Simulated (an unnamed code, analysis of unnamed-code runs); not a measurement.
# Local vibrational mode of the Na-H pair in ZnO (r2SCAN)

How near does this set-up come to the measured local vibrational mode? Subject: Na-H pair in ZnO. Set-up: r2SCAN, 72-site cell, r2SCAN lattice, 500 eV, k: the single point 1/4 1/4 1/4. The model is a cell of 72 host atoms with Na put on another atom's site and H put in between. The frequencies come from force constants among the defect atom and its neighbours, with the masses of the isotopes named. A meta-GGA costs about twice a GGA and mends lattice constants and part of the gap.

What was measured. O-H stretch, 1H: 3304 cm⁻¹ at 9 K, by FTIR absorption (“Critical increase in Na-doping facilitates acceptor band movements that yields ~180 meV shallow hole conduction in ZnO bulk crystals”, 2017, pmc:5341155). The calculation is set beside it at the end.

Method: plane-wave PAW DFT, r2SCAN; relaxation of all atoms of a defect supercell, in the unnamed code.

**1. The structure**

The cell holds 73 atoms: 35 Zn, 36 O, 1 Na and 1 H. Its edges and angles: a = 9.706 Å, b = 9.706 Å, c = 10.422 Å, α = 90.0°, β = 90.0°, γ = 120.0°. It derives from ZnO (space group P6_3mc). Nearest the centre at fractional (0.556, 0.444, 0.642): O39 at 0.49 Å, H73 at 1.48 Å, Na38 at 1.49 Å, Zn61 at 2.18 Å, Zn29 at 2.18 Å, Zn37 at 2.18 Å, O60 at 2.82 Å, O28 at 2.82 Å.

The host's primitive cell comes from a first run (plane-wave PAW DFT, r2SCAN; relaxation of the host's cell and atoms): vectors of 3.235, 3.235 and 5.211 Å. That is 11.81 Å³ an atom, 0.8 % under the diffraction cell's volume. The supercell is built on it.

**2. Relaxation, charge 0**

Every later number rests on the structure around the defect, so the atoms are relaxed at the host's lattice first.

relax/input.yaml

```yaml
relax:
  f_tol: 0.01
  max_steps: 80
  random_displacement: { amplitude: 0.02, seed: 864 }
crystal:
  lattice:
    - [9.70585879, 0.0, 0.0]
    - [-4.8529294, 8.40552028, 0.0]
    - [0.0, 0.0, 10.42205777]
  atoms:
    - { symbol: Zn, position: [0.111111111, 0.222222222, 0.249833671] }
    - { symbol: Zn, position: [0.222222222, 0.111111111, -0.000166329] }
    - { symbol: O, position: [0.222222222, 0.111111111, 0.189671329] }
    - { symbol: O, position: [0.111111111, 0.222222222, 0.439671329] }
    - { symbol: Zn, position: [0.111111111, 0.222222222, 0.749833671] }
    - { symbol: Zn, position: [0.222222222, 0.111111111, 0.499833671] }
    - { symbol: O, position: [0.222222222, 0.111111111, 0.689671329] }
    - { symbol: O, position: [0.111111111, 0.222222222, 0.939671329] }
    - { symbol: Zn, position: [0.111111111, 0.555555556, 0.249833671] }
    - { symbol: Zn, position: [0.222222222, 0.444444444, -0.000166329] }
    - { symbol: O, position: [0.222222222, 0.444444444, 0.189671329] }
    - { symbol: O, position: [0.111111111, 0.555555556, 0.439671329] }
    - { symbol: Zn, position: [0.111111111, 0.555555556, 0.749833671] }
    - { symbol: Zn, position: [0.222222222, 0.444444444, 0.499833671] }
    - { symbol: O, position: [0.222222222, 0.444444444, 0.689671329] }
    - { symbol: O, position: [0.111111111, 0.555555556, 0.939671329] }
    - { symbol: Zn, position: [0.111111111, 0.888888889, 0.249833671] }
    - { symbol: Zn, position: [0.222222222, 0.777777778, -0.000166329] }
    - { symbol: O, position: [0.222222222, 0.777777778, 0.189671329] }
    - { symbol: O, position: [0.111111111, 0.888888889, 0.439671329] }
    - { symbol: Zn, position: [0.111111111, 0.888888889, 0.749833671] }
    - { symbol: Zn, position: [0.222222222, 0.777777778, 0.499833671] }
    - { symbol: O, position: [0.222222222, 0.777777778, 0.689671329] }
    - { symbol: O, position: [0.111111111, 0.888888889, 0.939671329] }
    - { symbol: Zn, position: [0.444444444, 0.222222222, 0.249833671] }
    - { symbol: Zn, position: [0.555555556, 0.111111111, -0.000166329] }
    - { symbol: O, position: [0.555555556, 0.111111111, 0.189671329] }
    - { symbol: O, position: [0.444444444, 0.222222222, 0.439671329] }
    - { symbol: Zn, position: [0.444444444, 0.222222222, 0.749833671] }
    - { symbol: Zn, position: [0.555555556, 0.111111111, 0.499833671] }
    - { symbol: O, position: [0.555555556, 0.111111111, 0.689671329] }
    - { symbol: O, position: [0.444444444, 0.222222222, 0.939671329] }
    - { symbol: Zn, position: [0.444444444, 0.555555556, 0.249833671] }
    - { symbol: Zn, position: [0.555555556, 0.444444444, -0.000166329] }
    - { symbol: O, position: [0.555555556, 0.444444444, 0.189671329] }
    - { symbol: O, position: [0.444444444, 0.555555556, 0.439671329] }
    - { symbol: Zn, position: [0.444444444, 0.555555556, 0.749833671] }
    - { symbol: Na, position: [0.555555556, 0.444444444, 0.499833671] }
    - { symbol: O, position: [0.555555556, 0.444444444, 0.689671329] }
    - { symbol: O, position: [0.444444444, 0.555555556, 0.939671329] }
    - { symbol: Zn, position: [0.444444444, 0.888888889, 0.249833671] }
    - { symbol: Zn, position: [0.555555556, 0.777777778, -0.000166329] }
    - { symbol: O, position: [0.555555556, 0.777777778, 0.189671329] }
    - { symbol: O, position: [0.444444444, 0.888888889, 0.439671329] }
    - { symbol: Zn, position: [0.444444444, 0.888888889, 0.749833671] }
    - { symbol: Zn, position: [0.555555556, 0.777777778, 0.499833671] }
    - { symbol: O, position: [0.555555556, 0.777777778, 0.689671329] }
    - { symbol: O, position: [0.444444444, 0.888888889, 0.939671329] }
    - { symbol: Zn, position: [0.777777778, 0.222222222, 0.249833671] }
    - { symbol: Zn, position: [0.888888889, 0.111111111, -0.000166329] }
    - { symbol: O, position: [0.888888889, 0.111111111, 0.189671329] }
    - { symbol: O, position: [0.777777778, 0.222222222, 0.439671329] }
    - { symbol: Zn, position: [0.777777778, 0.222222222, 0.749833671] }
    - { symbol: Zn, position: [0.888888889, 0.111111111, 0.499833671] }
    - { symbol: O, position: [0.888888889, 0.111111111, 0.689671329] }
    - { symbol: O, position: [0.777777778, 0.222222222, 0.939671329] }
    - { symbol: Zn, position: [0.777777778, 0.555555556, 0.249833671] }
    - { symbol: Zn, position: [0.888888889, 0.444444444, -0.000166329] }
    - { symbol: O, position: [0.888888889, 0.444444444, 0.189671329] }
    - { symbol: O, position: [0.777777778, 0.555555556, 0.439671329] }
    - { symbol: Zn, position: [0.777777778, 0.555555556, 0.749833671] }
    - { symbol: Zn, position: [0.888888889, 0.444444444, 0.499833671] }
    - { symbol: O, position: [0.888888889, 0.444444444, 0.689671329] }
    - { symbol: O, position: [0.777777778, 0.555555556, 0.939671329] }
    - { symbol: Zn, position: [0.777777778, 0.888888889, 0.249833671] }
    - { symbol: Zn, position: [0.888888889, 0.777777778, -0.000166329] }
    - { symbol: O, position: [0.888888889, 0.777777778, 0.189671329] }
    - { symbol: O, position: [0.777777778, 0.888888889, 0.439671329] }
    - { symbol: Zn, position: [0.777777778, 0.888888889, 0.749833671] }
    - { symbol: Zn, position: [0.888888889, 0.777777778, 0.499833671] }
    - { symbol: O, position: [0.888888889, 0.777777778, 0.689671329] }
    - { symbol: O, position: [0.777777778, 0.888888889, 0.939671329] }
    - { symbol: H, position: [0.555555999, 0.444444001, 0.784759329] }
basis:
  ecutwfc: 500
  xc_grid: 2
hamiltonian:
  xc: r2scan
kpoints:
  mp_grid: { grid: [1, 1, 1], shift: [0.25, 0.25, 0.25] }
scf:
  occupations: { method: fermi_dirac, width: 0.01 }
  max_iter: 120
output:
  forces: true
checkpoint:
  write: "../relax.run"
  compress: false
  write_wavefunctions: true
  write_every: 100000
```

Command:

```sh
$ dft run input.yaml --threads 2 --pin off --max-ram 4710MiB --backend cpu --events-out ev --progress --plain --runs-dir out
```

Numbers of over 12 decimals in the logs are rounded to 6 here.

The log of the run:

```text
[... repeated set-up lines and file paths are left out, and long positions are rounded to six places ...]
Engine: dft, aarch64-unknown-linux-gnu
Pseudopotentials: kind: paw
Pseudopotential: Zn, paw, valence charge 12, recommended cutoff 500 eV (meta_gga), Zn.paw
Pseudopotential: O, paw, valence charge 6, recommended cutoff 500 eV (meta_gga), O.paw
Pseudopotential: Na, paw, valence charge 9, recommended cutoff 500 eV (meta_gga), Na.paw
Pseudopotential: H, paw, valence charge 1, recommended cutoff 500 eV (meta_gga), H.paw
Functional definition: r2SCAN
  parameter k0 = 0.174
  parameter k1 = 0.065
  parameter a1 = 4.9479
  exchange = r2scan_x(k0 = k0, k1 = k1, a1 = a1)
  correlation = r2scan_c
Crystal: 73 atoms, lattice volume = 850.261 Å³
Basis set: ecut = 500 eV, 21585 PW (Γ), exchange–correlation on 144×144×160 points (8 copies of the dense FFT grid, shifted against one another)
Bands: 396, of which v1, the nominal top of the filled ones, is band 323 counted from 1 (322 counted from 0)
Symmetry: 1 space group operations
k-points: 1
Non-local potential: Zn, projectors of the file, l = 0: 2, l = 1: 2, l = 2: 3, l = 3: 1
Non-local potential: O, projectors of the file, l = 0: 2, l = 1: 2, l = 2: 1
Non-local potential: Na, projectors of the file, l = 0: 3, l = 1: 2, l = 2: 1
Non-local potential: H, projectors of the file, l = 0: 2, l = 1: 1
PAW form: soft (Blöchl's): semilocal exchange-correlation on the pseudo side does not see the compensation charge
PAW frozen core: Zn, regenerated for the run's functional (the file was generated under x = pbe(κ = 0.804, μ = 0.219515), c = pbe(β = 0.066725))
PAW frozen core: O, regenerated for the run's functional (the file was generated under x = pbe(κ = 0.804, μ = 0.219515), c = pbe(β = 0.066725))
PAW frozen core: Na, regenerated for the run's functional (the file was generated under x = pbe(κ = 0.804, μ = 0.219515), c = pbe(β = 0.066725))
PAW one-centre angular grid: Zn, 590 points (default); XC on 261 of its mesh's 2673 points in the sphere
PAW one-centre angular grid: O, 302 points (default); XC on 160 Gauss nodes
PAW one-centre angular grid: Na, 302 points (default); XC on 339 of its mesh's 2595 points in the sphere
PAW one-centre angular grid: H, 302 points (default); XC on 160 Gauss nodes
Initial density: superposition of atomic densities (neutral atoms: chi_scale 0, normalization atom), corrected by the library's trained network
Initial wavefunctions: pseudopotential atomic-orbital guess
Functional: x = r2scan, c = r2scan; τ floored in thin density (d = 2e-4 eV/Å³)
SCF iter   1: F=—  HF=-138393.978768 eV  |F-HF|=—  |Δ(HF+E_count)|=         —  Δρ=1.99e-2  dr2=1.64e0  dr2_τ=1.84e0  ethr=1.77e-3  ⟨swp⟩=6.0  Hψ=1648  notcnv=0  defer=6
preconditioner: auto → Resta (q_TF=auto, 2.606 Å⁻¹)  ε∞=6.4  [insulator: Δε(μ)=2.627 eV  Ē_g=13.906 eV  σ=0.010 eV  W_gap=1.00  n_scr=242 (ndim 8)  ℏωp=32.3 eV  f_vac=0.037  D(μ)=0.00/eV (n_scr^D=0)  ε∞_Penn≈6.4]
SCF iter   2: F=—  HF=-138394.419432 eV  |F-HF|=—  |Δ(HF+E_count)|=   4.41e-1  Δρ=4.93e-3  dr2=1.75e-1  dr2_τ=1.19e-2  ethr=2.53e-4  ⟨swp⟩=2.0  Hψ=743  notcnv=0  defer=69
SCF iter   3: F=—  HF=-138394.374071 eV  |F-HF|=—  |Δ(HF+E_count)|=   4.54e-2  Δρ=4.68e-3  dr2=9.67e-2  dr2_τ=3.73e-3  ethr=2.71e-5  ⟨swp⟩=2.0  Hψ=614  notcnv=0  defer=69
SCF iter   4: F=—  HF=-138394.353439 eV  |F-HF|=—  |Δ(HF+E_count)|=   2.06e-2  Δρ=5.54e-4  dr2=2.38e-3  dr2_τ=4.03e-4  ethr=1.50e-5  ⟨swp⟩=2.0  Hψ=614  notcnv=0  defer=69
SCF iter   5: F=—  HF=-138394.355425 eV  |F-HF|=—  |Δ(HF+E_count)|=   1.99e-3  Δρ=2.86e-4  dr2=6.05e-4  dr2_τ=3.51e-5  ethr=3.69e-7  ⟨swp⟩=2.0  Hψ=645  notcnv=0  defer=69
SCF iter   6: F=—  HF=-138394.355745 eV  |F-HF|=—  |Δ(HF+E_count)|=   3.20e-4  Δρ=1.57e-4  dr2=1.66e-4  dr2_τ=1.88e-5  ethr=9.37e-8  ⟨swp⟩=2.0  Hψ=649  notcnv=0  defer=69
SCF iter   7: F=—  HF=-138394.355688 eV  |F-HF|=—  |Δ(HF+E_count)|=   5.62e-5  Δρ=4.33e-5  dr2=1.70e-5  dr2_τ=5.04e-7  ethr=2.57e-8  ⟨swp⟩=3.0  Hψ=650  notcnv=0  defer=69
SCF iter   8: F=—  HF=-138394.355696 eV  |F-HF|=—  |Δ(HF+E_count)|=   7.49e-6  Δρ=2.61e-5  dr2=5.60e-6  dr2_τ=3.76e-7  ethr=2.62e-9  ⟨swp⟩=2.0  Hψ=649  notcnv=0  defer=69
SCF iter   9: F=-138394.355695 eV  HF=-138394.355695 eV  |F-HF|=6.61e-7  |Δ(HF+E_count)|=   4.31e-7  Δρ=9.79e-6  dr2=1.21e-6  dr2_τ=5.39e-8  ethr=3.87e-10  ⟨swp⟩=5.0  Hψ=1500  notcnv=0
SCF 1 converged in 9 iterations: F = -138394.355695 eV  dr2 = 1.21e-6
  greatest PAW one-centre occupation: 1.000 electrons in one spin orbital (limit 2), on the Na atom at site 37 (counted from 0), in its partial waves of l = 0
relax step   1: F+E_penalty+E_count = -138394.35569472 eV  Δ(F+E_penalty+E_count) = +0.000e0 eV  max|allowed force component| = 2.884e0 eV/Å  Δτ_max = 0.0000 Å  (9 SCF iters, dr2 threshold 2.50e-6 eV, accepted)
[... the SCF cycles and remarks between the steps are left out from here to the last step ...]
relax step   2: F+E_penalty+E_count = -138395.59295955 eV  Δ(F+E_penalty+E_count) = -1.237e0 eV  max|allowed force component| = 2.050e0 eV/Å  Δτ_max = 0.1236 Å  (7 SCF iters, dr2 threshold 1.00e-4 eV, accepted)
relax step   3: F+E_penalty+E_count = -138396.26082683 eV  Δ(F+E_penalty+E_count) = -6.679e-1 eV  max|allowed force component| = 2.452e-1 eV/Å  Δτ_max = 0.1977 Å  (7 SCF iters, dr2 threshold 1.00e-4 eV, accepted)
relax step   4: F+E_penalty+E_count = -138396.28159468 eV  Δ(F+E_penalty+E_count) = -2.077e-2 eV  max|allowed force component| = 5.193e-2 eV/Å  Δτ_max = 0.0242 Å  (7 SCF iters, dr2 threshold 3.76e-6 eV, accepted)
relax step   5: F+E_penalty+E_count = -138396.28314737 eV  Δ(F+E_penalty+E_count) = -1.553e-3 eV  max|allowed force component| = 1.680e-2 eV/Å  Δτ_max = 0.0109 Å  (7 SCF iters, dr2 threshold 1.69e-7 eV, accepted)
SCF iter   1: F=—  HF=-138396.282135 eV  |F-HF|=—  |Δ(HF+E_count)|=         —  Δρ=3.73e-4  dr2=5.50e-4  dr2_τ=1.96e-3  ethr=8.17e-7  ⟨swp⟩=4.0  Hψ=974  notcnv=0  defer=67
SCF iter   2: F=—  HF=-138396.282759 eV  |F-HF|=—  |Δ(HF+E_count)|=   6.24e-4  Δρ=1.84e-4  dr2=1.25e-4  dr2_τ=7.78e-6  ethr=8.51e-8  ⟨swp⟩=2.0  Hψ=779  notcnv=0  defer=67
SCF iter   3: F=—  HF=-138396.282745 eV  |F-HF|=—  |Δ(HF+E_count)|=   1.35e-5  Δρ=3.68e-5  dr2=1.12e-5  dr2_τ=1.35e-6  ethr=1.94e-8  ⟨swp⟩=2.0  Hψ=652  notcnv=0  defer=67
SCF iter   4: F=—  HF=-138396.283425 eV  |F-HF|=—  |Δ(HF+E_count)|=   6.79e-4  Δρ=1.82e-5  dr2=2.69e-6  dr2_τ=2.85e-7  ethr=1.74e-9  ⟨swp⟩=2.0  Hψ=652  notcnv=0  defer=67
SCF iter   5: F=—  HF=-138396.283424 eV  |F-HF|=—  |Δ(HF+E_count)|=   1.97e-7  Δρ=6.91e-6  dr2=5.58e-7  dr2_τ=1.32e-8  ethr=4.16e-10  ⟨swp⟩=2.0  Hψ=652  notcnv=0  defer=67
SCF iter   6: F=—  HF=-138396.283424 eV  |F-HF|=—  |Δ(HF+E_count)|=   1.30e-7  Δρ=3.75e-6  dr2=1.59e-7  dr2_τ=6.08e-9  ethr=8.64e-11  ⟨swp⟩=3.0  Hψ=760  notcnv=0  defer=67
SCF iter   7: F=-138396.283424 eV  HF=-138396.283424 eV  |F-HF|=3.78e-10  |Δ(HF+E_count)|=   4.36e-8  Δρ=1.41e-6  dr2=2.32e-8  dr2_τ=1.12e-9  ethr=1.55e-11  ⟨swp⟩=5.0  Hψ=1533  notcnv=0
SCF 6 converged in 7 iterations: F = -138396.283424 eV  dr2 = 2.32e-8
relax step   6: F+E_penalty+E_count = -138396.28342424 eV  Δ(F+E_penalty+E_count) = -2.769e-4 eV  max|allowed force component| = 8.626e-3 eV/Å  Δτ_max = 0.0054 Å  (7 SCF iters, accepted)
NSCF: frozen V_eff on 1 k-points
the band table was solved once a step of the walk had ended and its energy, with any forces and stress, was formed, with the checks that follow a solve (1378 applications of the Hamiltonian). They found nothing against the state; [...]
iter 1 solved again at ethr=3.58e-12 eV; its pass at ethr=3.10e-3 eV (dr2=2.31e-8 eV) is discarded
SCF iter   1: F=—  HF=-138396.283424 eV  |F-HF|=—  |Δ(HF+E_count)|=         —  Δρ=1.41e-6  dr2=2.32e-8  dr2_τ=1.12e-9  ethr=3.58e-12  ⟨swp⟩=2.0  Hψ=1418  notcnv=0
SCF iter   2: F=-138396.283424 eV  HF=-138396.283424 eV  |F-HF|=1.28e-9  |Δ(HF+E_count)|=   3.73e-9  Δρ=8.90e-7  dr2=1.22e-8  dr2_τ=3.49e-10  ethr=3.58e-12  ⟨swp⟩=3.0  Hψ=1045  notcnv=0
SCF 7 converged in 2 iterations: F = -138396.283424 eV  dr2 = 1.22e-8
NSCF: frozen V_eff on 1 k-points
the band table was solved once a step of the walk had ended and its energy, with any forces and stress, was formed, with the checks that follow a solve (1089 applications of the Hamiltonian). They found nothing against the state; [...]
SCF converged after 2 iterations
Free energy (F): -138396.283424 eV
Harris-Foulkes:  -138396.283424 eV  (|F-HF|=1.28e-9)
Internal energy: -138396.283424 eV  (E = F + TS)
E sigma→0 (E₀):  -138396.283424 eV
Fermi energy:    8.196734 eV
--- Per-component energies (eV) ---
  E_band       = 637.957162
  E_kinetic    = 11045.564136
  E_local      = -71935.483447  (includes V_loc(G=0)·N_el)
  E_nonlocal   = 23657.937203
  E_hartree    = 29613.966282
  E_xc         = -6997.882353
  E_vxc        = -5707.529619  (∫ρ·V_xc dr)
  E_paw        = -70931.943808  (= ΣΔE_a)
  E_vpaw       = -15998.613458  (= ΣTr[D̂ρ^β])
  E_aug_tail   = 0.033018  (compensation charges beyond the density's cutoff)
  E_vtau       = 348.117082  (kinetic-family band-sum trace: ∫τ·v_τ [+ j·A + Jᵃ·Aᵃ] dr)
  E_ewald      = -52840.906661
  E_core_change = -7.567796  (= ΣΔE_core)
  E_smearing   = -0.000000  (= −TS)
  E_closure    = 0.000000  (closes the sum)
  Σ components = -138396.283424   (vs F -138396.283424, Δ=0.00e0)
--- Forces (eV/Å), atoms counted from 1 ---
  atom   1  Zn     0.00012234     0.00097332     0.00220136
  atom   2  Zn    -0.00060055    -0.00270578     0.00151163
  [... 25 atoms left out ...]
  atom  28  O      0.00023633     0.00202291     0.00376199
  atom  29  Zn     0.00136173     0.00493333    -0.00243158
  [... 6 atoms left out ...]
  atom  36  O      0.00193297    -0.00104252     0.00283536
  atom  37  Zn    -0.00210133     0.00075639    -0.00257934
  atom  38  Na     0.00093428     0.00082027    -0.00032036
  atom  39  O      0.00718318    -0.00559621     0.00816908
  [... 20 atoms left out ...]
  atom  60  O     -0.00069212    -0.00017068     0.00066434
  atom  61  Zn    -0.00356822    -0.00251514     0.00148092
  [... 1 atom left out ...]
  atom  63  O      0.00163416    -0.00088279    -0.00262255
  [... 9 atoms left out ...]
  atom  73  H     -0.00786356     0.00453351    -0.00834196
  max |Σ_I F_I| component: 2.12e-2 eV/Å
--- Band table (eV) ---
  k-point 0: bands = ["-44.2779", "-14.8914", "-14.7669", "-14.7664", [... 388 left out ...] "17.7083", "17.8542", "17.9320", "18.0084"]
--- Relaxed structure (6 steps of the walk, 6 accepted, 0 SCFs on fresh bases) ---
  F+E_penalty+E_count = -138396.28342424 eV   max|allowed force component| = 8.626e-3 eV/Å
  atoms:
    - { symbol: Zn, position: [0.111130, 0.222869, 0.248505] }
    - { symbol: Zn, position: [0.222000, 0.111208, -0.000498] }
    [... 25 atoms left out ...]
    - { symbol: O, position: [0.435318, 0.203710, 0.437323] }
    - { symbol: Zn, position: [0.431801, 0.197898, 0.750236] }
    [... 6 atoms left out ...]
    - { symbol: O, position: [0.435619, 0.564643, 0.437265] }
    - { symbol: Zn, position: [0.432532, 0.567842, 0.750682] }
    - { symbol: Na, position: [0.555633, 0.444345, 0.507871] }
    - { symbol: O, position: [0.555585, 0.444694, 0.721970] }
    [... 20 atoms left out ...]
    - { symbol: O, position: [0.796356, 0.564760, 0.437503] }
    - { symbol: Zn, position: [0.802191, 0.568358, 0.750191] }
    [... 1 atom left out ...]
    - { symbol: O, position: [0.889934, 0.442606, 0.687854] }
    [... 9 atoms left out ...]
    - { symbol: H, position: [0.556237, 0.443591, 0.815044] }
```

Run time: 8.7 min. Hardware: 2 threads of Arm Neoverse V1, shared host; peak memory 2.9 GiB.

(Continued in part 2 of 2.)

[Logs are printed without paths, hosts, clocks, repeated set-up lines and the standing remarks that a program may print on its own settings, such as how far it seeks lower states.]

[Hosts, paths, dates, database ids (printed as entryN), source tags and the programs' standing remarks are cut or masked in the printed files.]

[For some hosts the program warned that the k-mesh of the response run may be too coarse for force constants and the static dielectric constant; such warnings are not shown here.]
